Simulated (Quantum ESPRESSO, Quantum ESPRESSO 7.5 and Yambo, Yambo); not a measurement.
**CdS (Greenockite): Bethe-Salpeter spectra with Yambo**

Wanted: excitons and ε₂ of CdS (Greenockite), with cost.

Program: Quantum ESPRESSO 7.5 and Yambo 5.3.0. Level of theory: PBE and many-body steps on it, plane waves. Results are calculated unless marked as measured.

Most raw output is cut from this account.

**1. Starting point**

The structure is hexagonal, space group P6_3mc (No. 186). Conventional cell: a = 4.137 Å, b = 4.137 Å, c = 6.714 Å, α = 90.00°, β = 90.00°, γ = 120.00°. Nearest to Cd lie 4 S at 2.52 to 2.53 Å. Nearest to S lie 4 Cd at 2.52 to 2.53 Å. Farther neighbours and most contacts between anions are not listed.

The cell and positions come from the Crystallography Open Database and are kept as given unless a step says otherwise.

**2. Empty states on the mesh, 3×3×2 mesh, 172 bands**

This step: Quantum ESPRESSO 7.5; DFT, PBE, plane waves, norm-conserving pseudopotentials.

The sums over transitions need many empty states on a uniform mesh; this step solves for them.

Input file pw.in:

```
&control
  calculation = 'nscf'
  prefix = 'x'
  outdir = 'o'
  pseudo_dir = 'pseudo'
/
&system
  ibrav = 0
  nat = 4
  ntyp = 2
  ecutwfc = 94.0
  nbnd = 172
  force_symmorphic = .true.
/
&electrons
  conv_thr = 1e-9
  electron_maxstep = 80
  diago_full_acc = .true.
  diago_thr_init = 5e-6
/
ATOMIC_SPECIES
  Cd 112.41 Cd.upf
  S 32.06 S.upf
CELL_PARAMETERS angstrom
  4.1370000000 -0.0000000000 0.0000000000
  -2.0685000000 3.5827470955 0.0000000000
  0.0000000000 0.0000000000 6.7144000000
ATOMIC_POSITIONS crystal
  Cd 0.6666666667 0.3333333333 0.0000000000
  Cd 0.3333333333 0.6666666667 0.5000000000
  S 0.6666666667 0.3333333333 0.3750000000
  S 0.3333333333 0.6666666667 0.8750000000
K_POINTS automatic
  3 3 2 0 0 0
```

The run is started by

```console
$ OMP_NUM_THREADS=1 mpirun -n 8 pw.x -nk 4 -in pw.in > pw.out
```

Elapsed: 31 s, on 8 MPI ranks of Arm Neoverse V2, shared host; peak memory 1 GiB; 3.7 min of CPU time.

This step gave:

```yaml
gap: 1.219 eV
k_of_the_valence_top: 0, 0, 0
k_of_the_conduction_bottom: 0, 0, 0
least_direct_gap: 1.219 eV
k_points_computed: 6
lowest_point_of_the_top_converged_band_above_the_valence_top: 67.8380 eV
```

On this mesh the gap is 1.219 eV.

The density comes from a self-consistent run that is not shown.

**3. Conversion and set-up**

This step: Yambo 5.3.0; conversion and set-up on PBE, plane waves, norm-conserving pseudopotentials.

The states are converted to the many-body program's format and the q mesh is built.

The run is started by

```console
$ (cd o/x.save; p2y > p2y.log; mv SAVE ../..); yambo > setup.log
```

**4. Screening and self-energy, 3×3×2 mesh, 172 bands, screening to 129.3 eV**

G0W0 replaces the xc potential by the self-energy, built once from these orbitals. Only a window of levels is corrected, while the sums run over the empty bands that the input names.

This step: G0W0 on PBE, plane waves, norm-conserving pseudopotentials.

Input file gw1.in:

```
HF_and_locXC
gw0
dyson
ppa
em1d
rim_cut
RandQpts= 1000000
RandGvec= 1 RL
EXXRLvcs= 94 Ry
VXCRLvcs= 376 Ry
Chimod= "HARTREE"
% BndsRnXp
 1 | 172 |
%
NGsBlkXp= 9.5 Ry
% LongDrXp
 1 | 1 | 1 |
%
% GbndRnge
 1 | 172 |
%
DysSolver= "n"
ExtendOut
PPAPntXp= 27.21138 eV
% QPkrange
 1 | 1 | 25 | 28 |
%
```

The run is started by

```console
$ OMP_NUM_THREADS=1 mpirun -n 8 yambo -F gw1.in -J gw1 -C gw1 > gw1.log
```

Numbers from this step:

| Quantity | Value |
| --- | --- |
| G0W0 gap on the points computed | 2.119 eV |
| starting gap on the mesh | 1.219 eV |
| k of the valence top | 0, 0, 0 |
| k of the conduction bottom | 0, 0, 0 |
| least direct G0W0 gap on the computed points | 2.119 eV |

The gap on the mesh goes from 1.22 eV to 2.12 eV, a correction of +0.90 eV.

The gap opens by 0.900 eV; the next steps shift the empty bands rigidly by 0.900 eV. The exciton steps add spin-orbit coupling, which this shift does not hold.

**5. Empty states on the mesh, 3×3×2 mesh, 98 bands**

This step: Quantum ESPRESSO 7.5; DFT, PBE with spin-orbit coupling, plane waves, norm-conserving pseudopotentials.

Edit pw.in of step 2 so:

```diff
@@ -11,4 +11,6 @@
   ecutwfc = 94.0
-  nbnd = 172
+  nbnd = 98
   force_symmorphic = .true.
+  noncolin = .true.
+  lspinorb = .true.
 /
```

The run is started by

```console
$ OMP_NUM_THREADS=1 mpirun -n 8 pw.x -nk 4 -in pw.in > pw.out
```

It took 24 s on 8 MPI ranks; peak memory 1.2 GiB.

This step gave:

```yaml
gap: 1.203 eV
k_of_the_valence_top: 0, 0, 0
k_of_the_conduction_bottom: 0, 0, 0
least_direct_gap: 1.203 eV
k_points_computed: 6
lowest_point_of_the_top_converged_band_above_the_valence_top: 17.78 eV
```

On this mesh the gap is 1.203 eV.

The density comes from a self-consistent run that is not shown, made with spin-orbit coupling and fully relativistic files.

**6. Conversion and set-up**

This step: Yambo 5.3.0; conversion and set-up on PBE with spin-orbit coupling, plane waves, norm-conserving pseudopotentials.

The run is started by

```console
$ (cd o/x.save; p2y > p2y.log; mv SAVE ../..); yambo > setup.log
```

**7. Excitons**

Optical absorption needs the electron-hole interaction, solved here in a basis of vertical transitions on the mesh.

This step: Bethe-Salpeter equation on PBE with a scissors shift with spin-orbit coupling, plane waves, norm-conserving pseudopotentials.

Input file bse3.in:

```
optics
bss
bse
em1s
dipoles
rim_cut
RandQpts= 1000000
RandGvec= 1 RL
Chimod= "HARTREE"
BSKmod= "SEX"
BSEmod= "resonant"
BSSmod= "d"
BSENGexx= 20 Ry
BSENGBlk= 4 Ry
% BSEQptR
 1 | 1 |
%
% BSEBands
 41 | 56 |
%
% BEnRange
 0 | 4 | eV
%
% BDmRange
 0.1 | 0.1 | eV
%
BEnSteps= 81
% BLongDir
 1 | 0 | 0 |
%
% BndsRnXs
 17 | 98 |
%
NGsBlkXs= 4 Ry
% LongDrXs
 1 | 1 | 1 |
%
% KfnQP_E
 0.9 | 1.0 | 1.0 |
%
WRbsWF
FFTGvecs= 42 Ry
```

The run is started by

```console
$ OMP_NUM_THREADS=2 mpirun -n 4 yambo -F bse3.in -J bse3 -C bse3 > bse3.log
```

Numbers from this step:

```yaml
transitions_in_the_window: 864
direct_gap_of_the_transition_levels: 2.103 eV
lowest_state: 1.828 eV
first_strong_exciton_over_a_fiftieth_of_the_strongest_listed: 1.835 eV
binding_of_the_lowest_state_below_the_direct_gap: 0.2752 eV
coulomb_term_of_one_mesh_cell: 0.2825 eV
```

The binding is 0.97 times the screened Coulomb term of one mesh cell (0.28 eV), so it is not shown settled.

The lowest state lies at 1.828 eV, 0.275 eV under the direct gap.

Lines within 3 meV are set at the lowest of them, and the highest group, which the list may cut short, is left out. Lines of the exciton spectrum (strongest = 100):

```tsv
position (eV)	lines merged	strength, relative
1.828	2	0.0
1.835	2	9.4
1.846	1	0.0
1.850	1	0.0
1.869	2	100
1.902	1	0.0
1.909	2	45
1.934	1	0.0
2.579	2	0.0
2.592	2	0.0
2.619	2	0.0
2.653	2	0.0
3.373	2	0.0
```

The ε₂ has structure finer than the step of the table below, so its rows give means over 0.2 eV, whole bins alone (the curve runs from 0 to 4 eV). Peaks (eV: height): BSE 1.90: 43.7, 3.80: 22.5; no electron-hole interaction 2.10: 37.0.

Field along x; broadening 0.1 eV; transition window only. Limits: finite bands, cutoff and mesh; coarse k mesh; exciton not shown settled in the k mesh. Table of ε₂ by photon energy; means over each step:

```tsv
photon energy (eV)	BSE	no electron-hole interaction
0.2	0.206	0.139
0.4	0.259	0.168
0.6	0.336	0.208
0.8	0.459	0.268
1.0	0.672	0.360
1.2	1.10	0.517
1.4	2.15	0.819
1.6	6.20	1.53
1.8	29.5	3.99
2.0	22.4	19.2
2.2	4.78	23.6
2.4	1.94	5.00
2.6	1.16	1.82
2.8	0.888	1.01
3.0	0.854	0.723
3.2	1.05	0.628
3.4	1.77	0.661
3.6	5.21	0.865
3.8	18.5	1.55
```

**8. Spectrum in a wider window**

Input file bse4.in:

```
optics
bss
bse
em1s
dipoles
rim_cut
RandQpts= 1000000
RandGvec= 1 RL
Chimod= "HARTREE"
BSKmod= "SEX"
BSEmod= "resonant"
BSSmod= "h"
BSENGexx= 20 Ry
BSENGBlk= 4 Ry
% BSEQptR
 1 | 1 |
%
% BSEBands
 41 | 60 |
%
% BEnRange
 0 | 7 | eV
%
% BDmRange
 0.1 | 0.1 | eV
%
BEnSteps= 141
% BLongDir
 1 | 0 | 0 |
%
% BndsRnXs
 17 | 98 |
%
NGsBlkXs= 4 Ry
% LongDrXs
 1 | 1 | 1 |
%
% KfnQP_E
 0.9 | 1.0 | 1.0 |
%
BSHayTrs= -0.02
FFTGvecs= 42 Ry
```

The run is started by

```console
$ OMP_NUM_THREADS=2 mpirun -n 4 yambo -F bse4.in -J bse4,bse3_W -C bse4 > bse4.log
```

This step gave:

```yaml
transitions_in_the_window: 1728
direct_gap_of_the_transition_levels: 2.103 eV
```

The ε₂ has structure finer than the step of the table below, so its rows give means over 0.2 eV, whole bins alone (the curve runs from 0 to 7 eV). Peaks (eV: height): BSE 1.90: 44.6, 3.80: 25.3, 4.55: 17.0, 5.40: 19.1, 6.25: 11.8; no electron-hole interaction 2.10: 37.1, 4.15: 13.9, 4.90: 14.1, 5.75: 24.5, 6.55: 18.0.

Field along x; broadening 0.1 eV; transition window only. Limits: finite bands, cutoff and mesh; coarse k mesh; exciton not shown settled in the k mesh. Table of ε₂ by photon energy; means over each step:

```tsv
photon energy (eV)	BSE	no electron-hole interaction
0.2	0.219	0.144
0.4	0.273	0.173
0.6	0.354	0.214
0.8	0.481	0.274
1.0	0.702	0.366
1.2	1.14	0.524
1.4	2.24	0.827
1.6	6.46	1.54
1.8	30.6	4.00
2.0	22.8	19.2
2.2	4.87	23.6
2.4	2.00	5.01
2.6	1.21	1.83
2.8	0.944	1.02
3.0	0.925	0.736
3.2	1.16	0.643
3.4	2.00	0.677
3.6	6.09	0.882
3.8	20.4	1.57
4.0	8.19	5.37
4.2	4.94	11.1
4.4	7.91	7.51
4.6	12.7	5.58
4.8	3.85	8.76
5.0	2.71	8.14
5.2	6.37	2.86
5.4	15.6	3.34
5.6	5.79	11.1
5.8	2.68	17.7
6.0	2.74	6.93
6.2	8.60	4.12
6.4	5.24	9.78
6.6	2.13	12.9
6.8	2.36	4.29
```

**9. The runs together**

```tsv
run	mesh	transitions	broadening (eV)	direct gap (eV)	lowest state (eV)	binding (eV)	mesh cell's term (eV)	tallest peak (eV)	height
excitons	3×3×2	864	0.1	2.103	1.828	0.275	0.282	1.90	43.7
spectrum in a wider window	3×3×2	1728	0.1	2.103	-	-	-	1.90	44.6
```

**10. Results**

* excitons: lowest state 1.828 eV (not settled in the k mesh)
* spectrum in a wider window: tallest peak 1.9 eV

On the 3×3×2 mesh the lowest exciton lies at 1.828 eV, 0.275 eV below the direct gap; one cell of the mesh carries a screened Coulomb term of 0.28 eV by a cubic estimate, rough for this lattice, so this binding is not shown settled. That state is dark or weak; the first strong one lies at 1.835 eV. Bindings below are those of the lowest state. Spectrum in a wider window, against «excitons (3×3×2)»: the tallest peak stays (keys changed: BSEBands, BSSmod, BSHayTrs, BEnSteps, BEnRange and the band window). Lines within a few meV of each other can be one level split by numerical noise, or distinct levels. Screening is static and electronic alone, and only transitions inside the band window count. The 3×3×2 mesh is coarse for this cell, which bears on the long-range parts of exchange and screening.

[Paths, hosts, dates, memory and timing lines, banners, echoed tables and standing remarks are left out of the program output.]

[Logs are printed without paths, hosts, clocks, repeated set-up lines and the standing remarks that a program may print on its own settings, such as how far it seeks lower states.]

[Runs of the session that timed out or met a known fault of the program may be left out.]

[Hosts, paths, dates, database ids (printed as entryN), source tags and the programs' standing remarks are cut or masked in the printed files.]
